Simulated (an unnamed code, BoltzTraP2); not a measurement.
# Carriers in MnO2

Wanted: the gap, valleys, effective masses and constant-relaxation-time transport of MnO2.

Calculated with the unnamed code; DFT LDA+U, scalar-relativistic, plane waves, PAW.

**1. Set-up**

Symmetry: P-3m1, No. 164, trigonal system. The conventional cell has a = 2.857 Å, b = 2.857 Å, c = 4.601 Å, α = 90.00°, β = 90.00°, γ = 120.00°. Nearest to Mn lie 6 O at 1.90 Å. O has 3 Mn at 1.90 Å nearest. Farther neighbours and most contacts between anions are not listed.

**2. A first look on a coarse mesh**

A cheap first run: it tells metal from semiconductor and sets the mesh and the occupations of what follows.

Contents of input.yaml:

```yaml
crystal:
  lattice:
    - [2.856578, 0.0, 0.0]
    - [-1.428289, 2.473869, 0.0]
    - [0.0, 0.0, 4.601374]
  atoms:
    - { symbol: Mn, position: [0.0, 0.0, 0.5], spin: 4.0 }
    - { symbol: O, position: [0.666667, 0.333333, 0.293707] }
    - { symbol: O, position: [0.333333, 0.666667, 0.706293] }
kpoints:
  mp_grid: { grid: [9, 9, 4] }
hamiltonian:
  xc: lda
  hubbard: { sites: [{ species: Mn, l: d, u_eff: 3.9 }] }
scf:
  occupations: { method: gaussian, width: 0.1 }
  lower_state_search: "off"
output:
  forces: true
  stress: true
  eigenvalues: true
  populations: true
magnetization:
  spin_polarized: true
```

Run with:

```
dft run input.yaml --threads 2 --pin off --max-ram 5120MiB --backend cpu --events-out ev --progress --plain --runs-dir out
```

Numbers of over 12 decimals in the logs are rounded to 6 here.

The program printed:

```text
Warning: the atoms were moved onto the symmetric positions of the space group found under crystal.symmetry.tolerance 1.0e-5 (fractional; no operation is sought that the atoms, as they stand in a round, miss by more than twice it, and no atom is moved by as much as it), and the run uses the moved positions. Before a round's move an operation carried an atom to 2.86e-6 Å from where it should land, the largest such dist [...]
Mn: projections on atomic orbitals take those of the free atom [Ne] 3s2 3p6 3d5 4s2, of charge +0.00 (hamiltonian.pseudopotentials.projection_atoms); the dataset's partial waves leave at most 9.0e-7 of an orbital's norm unspanned inside its sphere
O: projections on atomic orbitals take those of the free atom [He] 2s2 2p4, of charge +0.00 (hamiltonian.pseudopotentials.projection_atoms); the dataset's partial waves leave at most 1.9e-8 of an orbital's norm unspanned inside its sphere
Engine: dft, aarch64-unknown-linux-gnu
Pseudopotentials: kind: paw
Pseudopotential: Mn, paw, valence charge 15, recommended cutoff 420 eV (normal), Mn.paw
Pseudopotential: O, paw, valence charge 6, recommended cutoff 420 eV (normal), O.paw
Functional definition: SPW92
  exchange = slater_x
  correlation = pw_c
Crystal: 3 atoms, lattice volume = 32.517 Å³
Basis set: ecut = 420 eV, 615 PW (Γ)
Bands: 20, of which v1, the nominal top of the filled ones, is band 14 counted from 1 (13 counted from 0)
Symmetry: 12 space group operations
Space group: P-3m1 (ITA 164), of the structure as read, at distance tolerance 3.2e-5 Å
Magnetic group: BNS 164.85 (UNI 1315), of the structure as read, at distance tolerance 3.2e-5 Å
k-points: 43 of 324
Non-local potential: Mn, projectors of the file, l = 0: 3, l = 1: 2, l = 2: 3, l = 3: 1
Non-local potential: O, projectors of the file, l = 0: 2, l = 1: 2, l = 2: 1
PAW form: soft (Blöchl's): semilocal exchange-correlation on the pseudo side does not see the compensation charge
PAW frozen core: Mn, regenerated for the run's functional, and the local potential with it (the file was generated under x = pbe(κ = 0.804, μ = 0.219515), c = pbe(β = 0.066725))
PAW frozen core: O, regenerated for the run's functional, and the local potential with it (the file was generated under x = pbe(κ = 0.804, μ = 0.219515), c = pbe(β = 0.066725))
PAW one-centre angular grid: Mn, 590 points (default); XC on 64 Gauss nodes
PAW one-centre angular grid: O, 110 points (default); XC on 64 Gauss nodes
Initial density: superposition of atomic densities (chi_scale 0.1, normalization cell, long waves kept (reshape's long-wave potential 0.12 eV rms))
Starting moments: Σ|m| = 4 μB on 1 of 3 sites
Initial wavefunctions: pseudopotential atomic-orbital guess
Functional: x = slater, c = lda
SCF iter   1: F=—  HF=-4950.364538 eV  |F-HF|=—  |Δ(HF+E_count)|=         —  Δρ=1.12e-1 (↑1.12e-1 ↓1.07e-1)  dr2=1.65e1  dr2_m=2.08e-1  M=3.001 μB ∫|m|=3.618 μB  β_m=0.30  ethr=3.10e-3  ⟨swp⟩=5.8  Hψ=7305  notcnv=0
preconditioner: auto → none  [insulator: Δε(μ)=0.161 eV  Ē_g=14.056 eV  σ=0.100 eV  W_gap=0.74  n_scr=8 (ndim 8)  ℏωp=28.4 eV  f_vac=0.091  D(μ)=0.25/eV (n_scr^D=0)  ε∞_Penn≈5.1]
SCF iter   2: F=—  HF=-4950.626416 eV  |F-HF|=—  |Δ(HF+E_count)|=   2.62e-1  Δρ=1.38e-1 (↑1.38e-1 ↓8.64e-2)  dr2=1.26e1  dr2_m=6.06e-1  M=3.000 μB ∫|m|=3.528 μB  β_m=0.30  ethr=3.10e-3  ⟨swp⟩=3.9  Hψ=4557  notcnv=0  defer=133
SCF iter   3: F=—  HF=-4948.673866 eV  |F-HF|=—  |Δ(HF+E_count)|=    1.95e0  Δρ=4.40e-2 (↑4.40e-2 ↓2.71e-2)  dr2=5.73e-1  dr2_m=1.89e-1  M=3.000 μB ∫|m|=3.724 μB  β_m=0.30  ethr=3.10e-3  ⟨swp⟩=3.2  Hψ=4110  notcnv=0  defer=158
Mixer restart at iter 3: flushing history
spin-set hold released at iteration 3 (the charge has settled, or the pull on large starting moments outlasts its swing): the magnetisation degrees of freedom join the quasi-Newton model from the next iteration; the mixer history was flushed
SCF iter   4: F=—  HF=-4948.754228 eV  |F-HF|=—  |Δ(HF+E_count)|=   8.04e-2  Δρ=2.25e-2 (↑2.23e-2 ↓2.25e-2)  dr2=2.98e-1  dr2_m=6.47e-2  M=3.000 μB ∫|m|=3.715 μB  β_m=0.30  ethr=2.12e-3  ⟨swp⟩=3.0  Hψ=3143  notcnv=0  defer=158
SCF iter   5: F=—  HF=-4948.777604 eV  |F-HF|=—  |Δ(HF+E_count)|=   2.34e-2  Δρ=2.56e-2 (↑2.56e-2 ↓1.26e-2)  dr2=1.54e-1  dr2_m=6.51e-2  M=3.000 μB ∫|m|=3.655 μB  β_m=0.15  ethr=1.10e-3  ⟨swp⟩=2.5  Hψ=2698  notcnv=0  defer=162
SCF iter   6: F=—  HF=-4948.812090 eV  |F-HF|=—  |Δ(HF+E_count)|=   3.45e-2  Δρ=1.20e-2 (↑1.20e-2 ↓8.84e-3)  dr2=8.68e-3  dr2_m=2.56e-2  M=3.000 μB ∫|m|=3.618 μB  β_m=0.45  ethr=5.71e-4  ⟨swp⟩=2.1  Hψ=2396  notcnv=0  defer=162
SCF iter   7: F=—  HF=-4948.862017 eV  |F-HF|=—  |Δ(HF+E_count)|=   4.99e-2  Δρ=4.00e-3 (↑3.11e-3 ↓4.00e-3)  dr2=8.79e-4  dr2_m=3.65e-3  M=3.000 μB ∫|m|=3.468 μB  β_m=0.69  ethr=3.21e-5  ⟨swp⟩=2.0  Hψ=2811  notcnv=0  defer=162
SCF iter   8: F=—  HF=-4948.864183 eV  |F-HF|=—  |Δ(HF+E_count)|=   2.17e-3  Δρ=1.27e-3 (↑1.27e-3 ↓1.20e-3)  dr2=2.67e-4  dr2_m=4.10e-4  M=3.000 μB ∫|m|=3.423 μB  β_m=0.74  ethr=3.26e-6  ⟨swp⟩=2.2  Hψ=2856  notcnv=0  defer=161
SCF iter   9: F=—  HF=-4948.864343 eV  |F-HF|=—  |Δ(HF+E_count)|=   1.60e-4  Δρ=3.74e-4 (↑1.22e-4 ↓3.74e-4)  dr2=5.67e-5  dr2_m=8.28e-6  M=3.000 μB ∫|m|=3.405 μB  β_m=0.75  ethr=9.90e-7  ⟨swp⟩=2.0  Hψ=2342  notcnv=0  defer=161
SCF iter  10: F=—  HF=-4948.864332 eV  |F-HF|=—  |Δ(HF+E_count)|=   1.08e-5  Δρ=1.19e-4 (↑1.19e-4 ↓5.59e-5)  dr2=5.21e-6  dr2_m=7.42e-7  M=3.000 μB ∫|m|=3.403 μB  β_m=0.67  ethr=2.10e-7  ⟨swp⟩=2.5  Hψ=2549  notcnv=0  defer=161
SCF iter  11: F=—  HF=-4948.864331 eV  |F-HF|=—  |Δ(HF+E_count)|=   1.52e-6  Δρ=2.77e-5 (↑2.50e-5 ↓2.77e-5)  dr2=1.65e-7  dr2_m=1.40e-7  M=3.000 μB ∫|m|=3.403 μB  β_m=0.77  ethr=1.93e-8  ⟨swp⟩=2.1  Hψ=2549  notcnv=0  defer=161
iter 12 met the thresholds in force, and the SCF goes on: an eigenvalue changes by 1.31 meV, over its tolerance of 0.50 meV (output.eigenvalues, Limitations)
SCF iter  12: F=-4948.864331 eV  HF=-4948.864331 eV  |F-HF|=5.37e-8  |Δ(HF+E_count)|=   1.36e-7  Δρ=9.79e-6 (↑9.79e-6 ↓7.69e-6)  dr2=6.89e-8  dr2_m=6.03e-9  M=3.000 μB ∫|m|=3.403 μB  β_m=0.87  ethr=3.70e-10  ⟨swp⟩=9.9  Hψ=8210  notcnv=0
SCF iter  13: F=-4948.864331 eV  HF=-4948.864331 eV  |F-HF|=2.86e-10  |Δ(HF+E_count)|=   2.55e-9  Δρ=9.74e-7 (↑6.35e-7 ↓9.74e-7)  dr2=3.86e-10  dr2_m=9.41e-11  M=3.000 μB ∫|m|=3.403 μB  ethr=2.55e-10  ⟨swp⟩=2.0  Hψ=5378  notcnv=0
SCF 1 converged in 13 iterations: F = -4948.864331 eV  dr2 = 3.86e-10
  greatest PAW one-centre occupation: 1.001 electrons in one spin orbital (limit 2), on the Mn atom at site 0 (counted from 0), in its partial waves of l = 1
SCF converged after 13 iterations
an eigenvalue changed by more than its tolerance at an iteration that met the thresholds in force, so the SCF went on 1 time: the last check found none over its tolerance
Magnetization: 3.0000 μB (15.0000 up, 12.0000 down)
Absolute magnetization: 3.4048 μB (∫|ρ↑−ρ↓|, with the PAW one-centre terms)
Spin contamination: 0.1146 ħ² per cell (⟨S²⟩ above its minimum at these occupations)
Per-site moments (μB) at R_I (Å): [(2.739709, 0.784949), (-0.084689, 0.784949), (-0.084689, 0.784949)]
Free energy (F): -4948.864331 eV
Harris-Foulkes:  -4948.864331 eV  (|F-HF|=2.86e-10)
Internal energy: -4948.864331 eV  (E = F + TS)
E sigma→0 (E₀):  -4948.864331 eV
Fermi energy:    7.916566 eV
--- Per-component energies (eV) ---
  E_band       = -374.087886
  E_kinetic    = 646.492582
  E_local      = -3560.109540  (includes V_loc(G=0)·N_el)
  E_nonlocal   = 341.528785
  E_hartree    = 1447.329270
  E_xc         = -256.983419
  E_vxc        = -330.565257  (∫ρ·V_xc dr)
  E_hubbard    = 2.428489  (on-site DFT+U / exact-exchange correction)
  E_vhub       = -4.994581  (the Hubbard potential's part of the band-sum identity)
  E_paw        = -1530.641062  (= ΣΔE_a)
  E_vpaw       = -361.102421  (= ΣTr[D̂ρ^β])
  E_aug_tail   = 0.004880  (compensation charges beyond the density's cutoff)
  E_ewald      = -2039.492112
  E_core_change = 0.577796  (= ΣΔE_core)
  E_smearing   = -0.000000  (= −TS)
  E_closure    = 0.000000  (closes the sum)
  Σ components = -4948.864331   (vs F -4948.864331, Δ=0.00e0)
--- Forces (eV/Å), atoms counted from 1 ---
  atom   1  Mn     0.00000000    -0.00000000     0.00000000
  atom   2  O      0.00000000     0.00000000     0.30279108
  atom   3  O      0.00000000    -0.00000000    -0.30279108
  max |Σ_I F_I| component: 1.85e-17 eV/Å
--- Stress (GPa, compression-positive) ---
       -3.225878       0.000000       0.000000
        0.000000      -3.225878      -0.000000
        0.000000      -0.000000      -3.930338
  P = ⅓ Tr σ = -3.4607 GPa (-34.607 kbar)
--- Band table (eV; the first three rows and the last of 86) ---
  k-point 0 ↑: bands = [... 10 lower, 3.3917, 6.2818, 6.3286, 6.3286, 6.6294, 10.2068, 10.2068, 14.5519, ... 2 higher]
  k-point 1 ↑: bands = [... 10 lower, 3.3884, 5.7177, 6.3053, 6.3053, 6.7610, 10.2336, 10.2336, 15.2925, ... 2 higher]
  k-point 2 ↑: bands = [... 10 lower, 3.3851, 5.2307, 6.2833, 6.2833, 6.7970, 10.2606, 10.2606, 16.6222, ... 2 higher]
  k-point 42 ↓: bands = [... 10 lower, 5.0428, 5.0428, 9.9805, 10.4905, 10.4905, 11.7746, 11.7746, 20.0167, ... 2 higher]
Occupation matrices written to <dir>
--- Löwdin populations: 3 sites ---
  site symbol       q [e]    m [muB]
     0     Mn     13.6039     3.1339
     1      O      6.6360    -0.0790
     2      O      6.6360    -0.0790
  spilling = 0.004599 (of n_electrons = 27.000000)
```

The job ended after 3.2 s (2 threads of Arm Neoverse V2, shared host; peak memory 0.32 GiB; 6 s of CPU time).

The column dr2 measures how far the density is from self-consistency, as an energy; F and HF (Harris–Foulkes) agree once it is small.

A gap read on the k-mesh alone can miss the band edges.

Numbers from this step:

- free energy: -4948.8643 eV
- magnetization: 3 μB
- absolute magnetization: 3.405 μB
- site moments: 2.740, -0.08469, -0.08469 μB
- pressure: -3.461 GPa
- energy per atom: -1649.6214 eV
- volume per atom: 10.84 Å³
- gap by spin: 1.855, 2.781 eV
- VBM k: 0, 0.1111, -0.5
- CBM k: 0, 0.3333, 0.25
- gap on the ground-state mesh: 1.855 eV
- direct gap on the ground-state mesh: 2.028 eV

Site moment by atom:

| atom | site moment (μB) |
| --- | --- |
| Mn1 | 2.74 |
| O2 | -0.08 |
| O3 | -0.08 |

Force by atom:

| atom | x (eV/Å) | y (eV/Å) | z (eV/Å) | size |
| --- | --- | --- | --- | --- |
| Mn1 | 0.000 | 0.000 | 0.000 | 0.000 |
| O2 | 0.000 | 0.000 | 0.303 | 0.303 |
| O3 | 0.000 | 0.000 | -0.303 | 0.303 |

The cell starts stretched (-3.5 GPa), and the mesh shows a gap of 1.85 eV.

(Continued in part 2 of 4.)

[Launcher and loader lines and one remark on files are left out of these logs.]

[Logs are printed without paths, hosts, clocks, repeated set-up lines and the standing remarks that a program may print on its own settings, such as how far it seeks lower states.]

[Hosts, paths, dates, database ids (printed as entryN), source tags and the programs' standing remarks are cut or masked in the printed files.]
